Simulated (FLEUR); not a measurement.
## LaCrAsO: parallel and opposed starts

Wanted: the moments of LaCrAsO and the energy of each order that was tried.

Main program and level: FLEUR MaX-R8.1; PBE; all-electron FLAPW, Dirac cores, scalar-relativistic bands.

## (1) Starting point

The structure is tetragonal, space group P4/nmm (No. 129). Conventional cell: a = 4.041 Å, b = 4.041 Å, c = 8.986 Å, α = 90.00°, β = 90.00°, γ = 90.00°. Nearest to La lie 4 O at 2.36 Å. Nearest to Cr lie 4 As at 2.49 Å. Nearest to As lie 4 Cr at 2.49 Å. O has 4 La at 2.36 Å nearest. Farther neighbours and most contacts between anions are not listed.

Structure file:

```xyz
8
Lattice="4.0412 0.0000 0.0000 0.0000 4.0412 0.0000 0.0000 0.0000 8.9863" Properties=species:S:1:pos:R:3 pbc="T T T"
La    2.0206    0.0000    1.2266
La    0.0000    2.0206    7.7597
Cr    0.0000    0.0000    4.4931
Cr    2.0206    2.0206    4.4931
As    2.0206    0.0000    5.9534
As    0.0000    2.0206    3.0329
O     0.0000    0.0000    0.0000
O     2.0206    2.0206    0.0000
```

## (2) Run 1 (ferro ++)

The parallel start is the test of whether parallel moments hold.

inpgen writes inp.xml from crystal.txt; cutoffs, mixing, functional, smearing and local orbitals are then set in the file. The k list default-1 (kpts.xml, not shown) is a Γ-centred 8×8×4 mesh; where the ranks do not divide the number of points, some are split in two of half the weight.

Input file inp.xml:

```
<?xml version="1.0" encoding="UTF-8" standalone="no"?>
<fleurInput fleurInputVersion="0.39">
   <comment>
      LaCrAsO
   </comment>
   <calculationSetup>
      <cutoffs Kmax="3.82" Gmax="11.5" GmaxXC="11.5" numbands="0"/>
      <scfLoop itmax="90" minDistance="0.00002" maxIterBroyd="15" imix="Anderson" alpha="0.05" precondParam="0.0" spinf="2.0" sdNocoIR="T"/>
      <coreElectrons ctail="T" frcor="F" kcrel="0" coretail_lmax="0"/>
      <xcFunctional name="pbe" relativisticCorrections="F"/>
      <magnetism jspins="2"/>
      <soc l_soc="F" theta="0.0" phi="0.0" spav="F"/>
      <expertModes spex="0" secvar="F"/>
      <geometryOptimization l_f="F" forcealpha="1.0" forcemix="BFGS" epsdisp="0.00001" epsforce="0.00001"/>
      <ldaU l_linMix="F" mixParam="0.05" spinf="1.0"/>
   </calculationSetup>
   <cell>
      <bzIntegration valenceElectrons="92.0" mode="hist" fermiSmearingEnergy="0.00183747">
         <kPointListSelection listName="default-1"/>
         <xi:include xmlns:xi="http://www.w3.org/2001/XInclude" href="kpts.xml"> </xi:include>
      </bzIntegration>
      <xi:include xmlns:xi="http://www.w3.org/2001/XInclude" href="sym.xml"> </xi:include>
      <bulkLattice scale="1.0">
         <bravaisMatrix>
            <row-1>    7.6367612147335198     0.0000000000000000     0.0000000000000000</row-1>
            <row-2>    0.0000000000000000     7.6367612147335198     0.0000000000000000</row-2>
            <row-3>    0.0000000000000000     0.0000000000000000    16.9816458734929796</row-3>
         </bravaisMatrix>
      </bulkLattice>
   </cell>
   <atomSpecies>
      <species name="Lanthanum (La)" element="La" atomicNumber="57">
         <mtSphere radius="2.78" gridPoints="919" logIncrement="0.014"/>
         <atomicCutoffs lmax="10" lnonsphr="8"/>
         <electronConfig flipSpins="F">
            <coreConfig>(1s1/2) (2s1/2) (2p1/2) (2p3/2) (3s1/2) (3p1/2) (3p3/2) (4s1/2) (3d3/2) (3d5/2) (4p1/2) (4p3/2) (4d3/2) (4d5/2)</coreConfig>
            <valenceConfig>(5s1/2) (5p1/2) (5p3/2) (6s1/2) (5d3/2) (5d5/2)</valenceConfig>
            <stateOccupation state="(5d3/2)" spinUp="0.200000" spinDown="0.200000"/>
            <stateOccupation state="(5d5/2)" spinUp="0.300000" spinDown="0.300000"/>
         </electronConfig>
         <energyParameters s="6" p="6" d="5" f="4"/>
         <lo type="SCLO" l="0" n="5" eDeriv="0"/>
         <lo type="SCLO" l="1" n="5" eDeriv="0"/>
      </species>
      <species name="Chromium (2.501" element="Cr" atomicNumber="24">
         <mtSphere radius="2.3" gridPoints="761" logIncrement="0.016"/>
         <atomicCutoffs lmax="8" lnonsphr="6"/>
         <electronConfig flipSpins="F">
            <coreConfig>(1s1/2) (2s1/2) (2p1/2) (2p3/2)</coreConfig>
            <valenceConfig>(3s1/2) (3p1/2) (3p3/2) (4s1/2) (3d3/2) (3d5/2)</valenceConfig>
            <stateOccupation state="(4s1/2)" spinUp="0.5" spinDown="0.5"/>
            <stateOccupation state="(3d3/2)" spinUp="1.0" spinDown="1.0"/>
            <stateOccupation state="(3d5/2)" spinUp="2.7505" spinDown="0.2495"/>
         </electronConfig>
         <energyParameters s="4" p="4" d="3" f="4"/>
         <lo type="SCLO" l="0" n="3" eDeriv="0"/>
         <lo type="SCLO" l="1" n="3" eDeriv="0"/>
      </species>
      <species name="Arsenic (As)" element="As" atomicNumber="33">
         <mtSphere radius="2.3" gridPoints="761" logIncrement="0.016"/>
         <atomicCutoffs lmax="8" lnonsphr="6"/>
         <electronConfig flipSpins="F">
            <coreConfig>(1s1/2) (2s1/2) (2p1/2) (2p3/2) (3s1/2) (3p1/2) (3p3/2)</coreConfig>
            <valenceConfig>(4s1/2) (3d3/2) (3d5/2) (4p1/2) (4p3/2)</valenceConfig>
            <stateOccupation state="(4p1/2)" spinUp="0.500000" spinDown="0.500000"/>
            <stateOccupation state="(4p3/2)" spinUp="1.000000" spinDown="1.000000"/>
         </electronConfig>
         <energyParameters s="4" p="4" d="3" f="4"/>
      </species>
      <species name="Oxygen (O)" element="O" atomicNumber="8">
         <mtSphere radius="1.57" gridPoints="519" logIncrement="0.02"/>
         <atomicCutoffs lmax="6" lnonsphr="4"/>
         <electronConfig flipSpins="F">
            <coreConfig>(1s1/2)</coreConfig>
            <valenceConfig>(2s1/2) (2p1/2) (2p3/2)</valenceConfig>
            <stateOccupation state="(2p1/2)" spinUp="0.666667" spinDown="0.666667"/>
            <stateOccupation state="(2p3/2)" spinUp="1.333333" spinDown="1.333333"/>
         </electronConfig>
         <energyParameters s="2" p="2" d="3" f="4"/>
      </species>
   </atomSpecies>
   <atomGroups>
      <atomGroup species="Lanthanum (La)">
         <relPos label="                   1">1.000/4.000 -1.000/4.000 .1365000000</relPos>
         <relPos label="                   2">-1.000/4.000 1.000/4.000 -.1365000000</relPos>
         <force calculate="T" relaxXYZ="TTT"/>
      </atomGroup>
      <atomGroup species="Chromium (2.501">
         <relPos label="                   3">-1.000/4.000 -1.000/4.000 1.000/2.000</relPos>
         <relPos label="                   4">1.000/4.000 1.000/4.000 1.000/2.000</relPos>
         <force calculate="T" relaxXYZ="TTT"/>
      </atomGroup>
      <atomGroup species="Arsenic (As)">
         <relPos label="                   5">1.000/4.000 -1.000/4.000 -.3375000000</relPos>
         <relPos label="                   6">-1.000/4.000 1.000/4.000 .3375000000</relPos>
         <force calculate="T" relaxXYZ="TTT"/>
      </atomGroup>
      <atomGroup species="Oxygen (O)">
         <relPos label="                   7">-1.000/4.000 -1.000/4.000 .0000000000</relPos>
         <relPos label="                   8">1.000/4.000 1.000/4.000 .0000000000</relPos>
         <force calculate="T" relaxXYZ="TTT"/>
      </atomGroup>
   </atomGroups>
   <output dos="F" band="F" slice="F">
      <bandDOS minEnergy="-.5*Htr" maxEnergy="0.5*Htr" sigma="0.015" storeEVData="T"/>
      <plotting iplot="0" polar="F">
         <plot TwoD="T" vec1="  1.0  0.0  0.0" vec2="  0.0  1.0  0.0" vec3="  0.0  0.0  1.0" zero="  0.0  0.0  0.0" file="plot"/>
      </plotting>
      <moessbauerParams electricFieldGradient="F" isomerShift="F" coreHyperfine="F" valenceHyperfine="F"/>
   </output>
</fleurInput>
```

Input file crystal.txt:

```
LaCrAsO
&input film=F cartesian=F /
4.04120000000  0.00000000000  0.00000000000
0.00000000000  4.04120000000  0.00000000000
0.00000000000  0.00000000000  8.98630000000
1.8897261246
1.0 1.0 1.0

8
57 0.50000000000  0.00000000000  0.13650000000
57 0.00000000000  0.50000000000  0.86350000000
24 0.00000000000  0.00000000000  0.50000000000 : 2.501
24 0.50000000000  0.50000000000  0.50000000000 : 2.501
33 0.50000000000  0.00000000000  0.66250000000
33 0.00000000000  0.50000000000  0.33750000000
8 0.00000000000  0.00000000000  0.00000000000
8 0.50000000000  0.50000000000  0.00000000000

&kpt div1=8 div2=8 div3=4 gamma=T /
```

Started as:

```sh
$ OMP_NUM_THREADS=1 inpgen -f crystal.txt > inpgen.log  # inp.xml is then edited as shown
$ OMP_NUM_THREADS=1 mpirun -n 4 fleur_MPI > fleur.log
```

Output:

```text
Welcome to FLEUR        (www.flapw.de)
      MaX-Release 8.1          (www.max-centre.eu)

 ========== k-point set info ==========
 Selected k-point list: default-1
 k-point list type: mesh
 0 x 0 x 0
 Number of k points: 48

 ------------Calculation Setup---------------------------
 Number of MPI-tasks      :            4
 Number of PE/node        :            4
 Number of OMP-threads    :            1
 k-points in parallel     :            4
 pe's per k-point         :            1
 No of k-point loops      :           12
 Eigenvalue solver        :       lapack
 Number of basis functions:         1012
 Approximate size of matrices (H+S) per k-point:         0.015 GB
 --------------------------------------------------------
 Iteration:     1   Distance:      29.82103660 me/bohr^3
 Iteration:     2   Distance:      14.13613151 me/bohr^3
 Iteration:     3   Distance:      10.99046996 me/bohr^3
 Iteration:     4   Distance:       5.51455451 me/bohr^3
 Iteration:     5   Distance:       5.05394696 me/bohr^3
 Iteration:     6   Distance:       4.12317082 me/bohr^3
 Iteration:     7   Distance:       2.30503318 me/bohr^3
 Iteration:     8   Distance:       1.57426911 me/bohr^3
 Iteration:     9   Distance:       0.86485148 me/bohr^3
 Iteration:    10   Distance:       0.78075335 me/bohr^3
[... 14 iterations left out ...]
 Iteration:    25   Distance:       0.00078644 me/bohr^3
 Iteration:    26   Distance:       0.00072997 me/bohr^3
 Iteration:    27   Distance:       0.00020081 me/bohr^3
 Iteration:    28   Distance:       0.00010592 me/bohr^3
 Iteration:    29   Distance:       0.00016881 me/bohr^3
 Iteration:    30   Distance:       0.00015594 me/bohr^3
 Iteration:    31   Distance:       0.00012651 me/bohr^3
 Iteration:    32   Distance:       0.00005643 me/bohr^3
 Iteration:    33   Distance:       0.00002831 me/bohr^3
 Iteration:    34   Distance:       0.00001125 me/bohr^3

 ********************************************************************
 Run finished successfully
 Stop message:
   all done
 ********************************************************************

--- out.xml (last complete iteration) ---
<iteration numberForCurrentRun="   34" overallNumber="   34">
         [... left out ...]
         <bandgap value="0.0040048835" units="eV"/>
         <sumValenceSingleParticleEnergies value="-42.0865798295" units="Htr"/>
         <FermiEnergy value="0.3609323720" units="Htr"/>
         <valenceDensity>
            <mtCharges spin="1">
               <mtCharge atomType="1" total="4.3396279" s="1.0217801" p="2.8412870" d="0.3285207" f="0.1293013"/>
               <mtCharge atomType="2" total="7.4128873" s="1.1286927" p="3.1211179" d="3.1531009" f="0.0081734"/>
               <mtCharge atomType="3" total="6.6176913" s="0.6727795" p="0.9248018" d="5.0070405" f="0.0104045"/>
               <mtCharge atomType="4" total="2.5434417" s="0.7840346" p="1.7550483" d="0.0037425" f="0.0005332"/>
            </mtCharges>
            <mtCharges spin="2">
               <mtCharge atomType="1" total="4.3456312" s="1.0229434" p="2.8446636" d="0.3332498" f="0.1260774"/>
               <mtCharge atomType="2" total="5.1225476" s="1.1092740" p="3.1019816" d="0.9020099" f="0.0075992"/>
               <mtCharge atomType="3" total="6.7221502" s="0.6757038" p="1.0429405" d="4.9985782" f="0.0040000"/>
               <mtCharge atomType="4" total="2.5436735" s="0.7840798" p="1.7552355" d="0.0037375" f="0.0005374"/>
            </mtCharges>
            <spinDependentCharge spin="1" total="48.3533793" interstitial="6.5260829" mtSpheres="41.8272964"/>
            <spinDependentCharge spin="2" total="43.6466207" interstitial="6.1786157" mtSpheres="37.4680051"/>
            <totalCharge value="92.0000000000"/>
         </valenceDensity>
         [... left out ...]
         <allElectronCharges>
            <spinDependentCharge spin="1" total="124.3533792" interstitial="6.5265838" mtSpheres="117.8267954"/>
            <spinDependentCharge spin="2" total="119.6466207" interstitial="6.1791189" mtSpheres="113.4675018"/>
            <totalCharge value="243.9999999640"/>
         </allElectronCharges>
         <magneticMomentsInMTSpheres units="muBohr">
            <globalMagMoment atomType="1" vec="0.00000   0.00000  -0.00600"/>
            <localMagMoment atomType="1" vec="0.00000   0.00000  -0.00600"/>
            <globalMagMoment atomType="2" vec="0.00000   0.00000   2.29034"/>
            <localMagMoment atomType="2" vec="0.00000   0.00000   2.29034"/>
            <globalMagMoment atomType="3" vec="0.00000   0.00000  -0.10446"/>
            <localMagMoment atomType="3" vec="0.00000   0.00000  -0.10446"/>
            <globalMagMoment atomType="4" vec="0.00000   0.00000  -0.00023"/>
            <localMagMoment atomType="4" vec="0.00000   0.00000  -0.00023"/>
         </magneticMomentsInMTSpheres>
         <moessbauerParams unitsHFF="kG" unitsIS="e/bohr^3" unitsEFG="Htr/bohr^2">
         </moessbauerParams>
         <totalEnergy value="   -23770.1251138428" units="Htr">
            <sumOfEigenvalues value="   -14371.6033957973">
               <coreElectrons value="-14329.5168159678"/>
               <valenceElectrons value="-42.0865798295"/>
            </sumOfEigenvalues>
            <densityCoulombPotentialIntegral value="-38560.0158494376"/>
            <densityEffectivePotentialIntegral value="-39460.4460112661"/>
            <chargeDenXCDenIntegral value="-691.0232657915"/>
            <FockExchangeEnergyValence value="0.0000000000"/>
            <FockExchangeEnergyCore value="0.0000000000"/>
            <atomTypeDependentContributions atomType="1">
               <electronNucleiInteractionDifferentMTs value="20646.6642065783"/>
               <MadelungTerm value="-62.7327461511"/>
            </atomTypeDependentContributions>
            <atomTypeDependentContributions atomType="2">
               <electronNucleiInteractionDifferentMTs value="2497.8768577170"/>
               <MadelungTerm value="-22.0728425657"/>
            </atomTypeDependentContributions>
            <atomTypeDependentContributions atomType="3">
               <electronNucleiInteractionDifferentMTs value="5442.3963996075"/>
               <MadelungTerm value="-33.0797926974"/>
            </atomTypeDependentContributions>
            <atomTypeDependentContributions atomType="4">
               <electronNucleiInteractionDifferentMTs value="175.9468050815"/>
               <MadelungTerm value="-7.1668884028"/>
            </atomTypeDependentContributions>
            <tkbTimesEntropy value="0.0010600912"/>
            <freeEnergy value="-23770.1261739340"/>
            <extrapolationTo0K value="-23770.1256438884"/>
         </totalEnergy>
         <densityConvergence units="me/bohr^3">
            <chargeDensity spin="1" distance="0.0000068224"/>
            <chargeDensity spin="2" distance="0.0000062148"/>
            <overallChargeDensity distance="0.0000066134"/>
            <spinDensity distance="0.0000112517"/>
         </densityConvergence>
      </iteration>
```

It took 6.9 min on 4 MPI ranks of Arm Neoverse V1, shared host; peak memory 0.51 GiB.

Spin moment in the muffin-tin sphere by atom:

| atom | spin moment in the muffin-tin sphere (μB) |
| --- | --- |
| La1 | -0.01 |
| La2 | -0.01 |
| Cr3 | 2.29 |
| Cr4 | 2.29 |
| As5 | -0.10 |
| As6 | -0.10 |
| O7 | 0.00 |
| O8 | 0.00 |

Numbers from this step:

| Quantity | Value |
| --- | --- |
| free energy | -646818.0844 eV |
| program's band gap on this mesh (in a metal only a level spacing) | 0.004005 eV |
| magnetization | 4.707 μB |
| final state | ferromagnetic, with opposed induced moments |

After 34 cycles the largest moment stands at 2.29 μB.

(Part 1 of 3 ends here.)

[Logs and program files are shortened in this print: banners, set-up blocks, solver, clock and traceback lines can be left out without a mark of their own.]

[Logs are printed without paths, hosts, clocks, repeated set-up lines and the standing remarks that a program may print on its own settings, such as how far it seeks lower states.]

[Hosts, paths, dates, database ids (printed as entryN), source tags and the programs' standing remarks are cut or masked in the printed files.]

[Where a cell is said to come from a database of computed structures, the database is the Materials Project.]
